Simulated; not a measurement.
# Optical spectrum of EuH2O2 (model structure), level by level, part 2 of 2

How far do the settings move the optical read-outs of EuH2O2 (model structure)? The cell was made here by substitution or stacking, whether or not such a phase is known.

DFT, PBE+U, plane-wave PAW, default files, scalar-relativistic, independent-particle optical response without local fields.

So far. Step 5 (Uniaxial strain, x -2.0 %): The static polarisability goes from 0.901 to 0.923 Å, the least direct gap goes from 1.23 to 1.13 eV, the onset goes from 3.57 to 3.48 eV and the strongest peak goes from 11.2 to 11.4 eV, at 1.8 times the base run's time. Step 7 (Scissors of 1 eV): The static polarisability goes from 0.901 to 0.796 Å, the least direct gap goes from 1.23 to 2.23 eV, the onset goes from 3.57 to 4.56 eV and the strongest peak goes from 11.2 to 12.2 eV, at about the same cost.

### 8. Functional PBEsol

The cell stays as it is, so only the potential changes with the functional.

This step: DFT, PBEsol+U, plane-wave PAW, default files, scalar-relativistic, independent-particle optical response without local fields.

Input file input.yaml:

```yaml
crystal:
  lattice:
    - [3.9166177126, 0.0, 0.0]
    - [-1.9583088563, 3.391890436, 0.0]
    - [0.0, 0.0, 19.32]
  atoms:
    - { symbol: Eu, position: [0.6666666667, 0.3333333333, 0.5], spin: 7.0 }
    - { symbol: O, position: [0.0, 0.0, 0.5617052501] }
    - { symbol: O, position: [0.3333333333, 0.6666666667, 0.4382947499] }
    - { symbol: H, position: [0.0, 0.0, 0.6117977587] }
    - { symbol: H, position: [0.3333333333, 0.6666666667, 0.3882022413] }
magnetization:
  spin_polarized: true
kpoints:
  mp_grid: { grid: [8, 8, 1] }
scf:
  occupations: { method: gaussian, width: 0.02 }
hamiltonian:
  xc: pbesol
  pseudopotentials: { kind: paw }
  hubbard: [{ species: Eu, l: f, u_eff: 6 }]
output:
  optics:
    e_range: [0, 15]
    de: 0.05
    sigma: 0.05
    nscf_kmesh: { grid: [12, 12, 1] }
    bands: { spectra_wanted_up_to: 15 }
```

Command:

```sh
$ dft run input.yaml --threads 4 --pin off --max-ram 8192MiB --backend cpu --events-out ev --progress --plain --runs-dir out
```

Numbers of over 12 decimals in the logs are rounded to 6 here.

The log of the run:

```text
[...]
Crystal: 5 atoms, lattice volume = 256.661 Å³
Basis set: ecut = 420 eV, 5057 PW (Γ)
Bands: 29, of which v1, the nominal top of the filled ones, is band 16 counted from 1 (15 counted from 0)
[...]
k-points: 10 of 64
[...]
SCF 1 converged in 9 iterations: F = -9820.938324 eV  dr2 = 3.51e-13
[...]
SCF converged after 16 iterations (7 of them in the search for the orbital order of the open f shells)
Magnetization: 7.0000 μB (19.0000 up, 12.0000 down)
[...]
Free energy (F): -9820.938324 eV
[...]
Fermi energy:    0.278449 eV
[...]
(head of the table of spectra)
# eps_inf(xx yy zz) = 1.600639 1.600639 1.523844
# eps_inf_bands = all
# eps_inf_summed_bands(xx yy zz) = 1.568853 1.568853 1.497774
# eps_inf_completed(xx yy zz) = 1.600639 1.600639 1.523844
# k_sum = mesh_cells
# eps2_relative_error = 0.0018
# eps_inf_relative_error = 0.0050
# f_sum_n_eff(xx yy zz) = 16.037069 16.037069 17.826880 of n_electrons = 31.000000
# f_sum_n_eff_momentum_only(xx yy zz) = 19.153081 19.153081 20.920726
# n_bands = 77
# n_bands_set_by = photon_energy
# valid_up_to_ev = 19.632102
# evaluated_top_ev = 62.550000
# all_electron_strengths = true
# band_completion = completed
# lanczos_steps = 8
# wanted_up_to_ev = 15.000000
# change_inside_cells = 0.0007 (estimated)
```

Elapsed: 45 s, on 4 threads of Intel Xeon Platinum 8488C (Sapphire Rapids), shared host; peak memory 1.5 GiB; 2.6 min of CPU time.

Read-outs, printed or worked out from the files:

| Item | Value |
| --- | --- |
| absolute magnetization | 7.111 μB |
| site moments | 6.765, -0.01225, -0.01225, 2.73e-4, 2.73e-4 μB |
| static polarisability along x | 0.9234 Å |
| onset (0.5 % absorbance, or the direct gap if higher) | 3.467 eV |
| strongest absorbance peak | 11.15 eV |
| peak absorbance | 9.768 % |
| least direct gap on the mesh | 1.260 eV |
| bands summed | 77 |
| spectra valid up to | 19.63 eV |
| program's estimate of the k-sum error in Im epsilon | 0.18 % |
| electrons in the f-sum | 16.04 |

The absorbance of the free sheet has structure finer than the step of the table below, so its rows give means over 0.5 eV, whole bins alone (the curve runs from 0 to 15 eV). Peaks (eV: height): base run 7.95: 6.20, 10.50: 6.78, 11.25: 9.59, 11.70: 8.51, 12.05: 6.16, 12.80: 4.47, 14.75: 3.82; functional PBEsol 7.30: 5.06, 7.90: 6.36, 10.45: 6.93, 11.15: 9.77, 11.70: 8.27, 12.00: 6.38, 12.75: 4.74.

The runs together. The absorbance of the free sheet by photon energy; means over each step:

| photon energy (eV) | base run (%) | functional PBEsol (%) |
| --- | --- | --- |
| 0.5 | 0 | 0 |
| 1.0 | 0.00697 | 0.00344 |
| 1.5 | 0.0808 | 0.0847 |
| 2.0 | 0.0696 | 0.0667 |
| 2.5 | 0.0996 | 0.105 |
| 3.0 | 0.114 | 0.126 |
| 3.5 | 0.420 | 0.589 |
| 4.0 | 2.03 | 2.16 |
| 4.5 | 2.20 | 2.14 |
| 5.0 | 1.84 | 1.82 |
| 5.5 | 1.64 | 1.66 |
| 6.0 | 1.49 | 1.72 |
| 6.5 | 2.29 | 2.47 |
| 7.0 | 3.61 | 3.77 |
| 7.5 | 4.26 | 4.57 |
| 8.0 | 5.30 | 5.39 |
| 8.5 | 3.78 | 3.64 |
| 9.0 | 3.26 | 3.22 |
| 9.5 | 3.71 | 3.74 |
| 10.0 | 4.91 | 4.97 |
| 10.5 | 5.82 | 5.95 |
| 11.0 | 7.85 | 8.12 |
| 11.5 | 7.48 | 7.40 |
| 12.0 | 5.48 | 5.36 |
| 12.5 | 3.47 | 3.52 |
| 13.0 | 3.61 | 3.74 |
| 13.5 | 3.15 | 3.22 |
| 14.0 | 2.86 | 2.92 |
| 14.5 | 3.19 | 3.21 |

The static polarisability goes from 0.901 to 0.923 Å, the least direct gap goes from 1.23 to 1.26 eV, the onset goes from 3.57 to 3.47 eV and the strongest peak stays at 11.2 eV, at about the same cost.

### 9. Cost and result

Missteps, static runs and runs along another axis are left out of this table.

Times are for 4 threads of Intel Xeon Platinum 8488C (Sapphire Rapids), shared host. The runs compared:

| no. | run | least direct gap on the mesh (eV) | static polarisability along x (Å) | onset (0.5 % absorbance, or the direct gap if higher) (eV) | strongest absorbance peak (eV) | time | memory (GiB) |
| --- | --- | --- | --- | --- | --- | --- | --- |
| 1 | spectrum | 1.234 | 0.9011 | 3.572 | 11.25 | 39 s | 1.6 |
| 2 | line width, 0.3 eV | 1.234 | 0.9027 | 3.519 | 11.20 | 36 s | 1.4 |
| 3 | uniaxial strain, x -2.0 % | 1.126 | 0.9232 | 3.475 | 11.40 | 70 s | 2.3 |
| 4 | scissors of 1 eV | 2.234 | 0.7958 | 4.559 | 12.25 | 43 s | 1.5 |
| 5 | functional PBEsol | 1.260 | 0.9234 | 3.467 | 11.15 | 45 s | 1.5 |

### 10. Summary of results

| Item | Value |
| --- | --- |
| static polarisability along x | 0.901 Å |
| onset (0.5 % absorbance, or the direct gap if higher) | 3.57 eV |
| strongest absorbance peak | 11.2 eV |
| peak absorbance | 9.60 % |

What this shows: The static polarisability, missteps apart, moves most in “scissors of 1 eV” (-12 %), “functional PBEsol” (+2 %) and “uniaxial strain, x -2.0 %” (+2 %). It changes by under 1 % in “line width, 0.3 eV”. The absorbance passes 0.5 % only at 3.57 eV, 2.34 eV above the least direct gap: the lowest transitions are weak or forbidden for this polarisation, or few states take part. Across the runs of step 9 the least direct gap on the mesh runs from 1.13 eV (uniaxial strain, x -2.0 %) to 2.23 eV (scissors of 1 eV), while the wall time spans a factor of 1.9. Excitons and phonon-assisted transitions are missing, and so are local fields. In the base run ε includes the program's bounded estimate of what the bands above those summed add. Spin-orbit coupling is left out although heavy atoms are present. The magnetic state comes from one start and need not be the lowest. In the base run the cell is 19.3 Å high, and the in-plane polarisability is (ε − 1) times that height over 4π; a run in another cell uses its own height.

[Logs are printed without paths, hosts, clocks, repeated set-up lines and the standing remarks that a program may print on its own settings, such as how far it seeks lower states.]

[Hosts, paths, dates, database ids (printed as entryN), source tags and the programs' standing remarks are cut or masked in the printed files.]
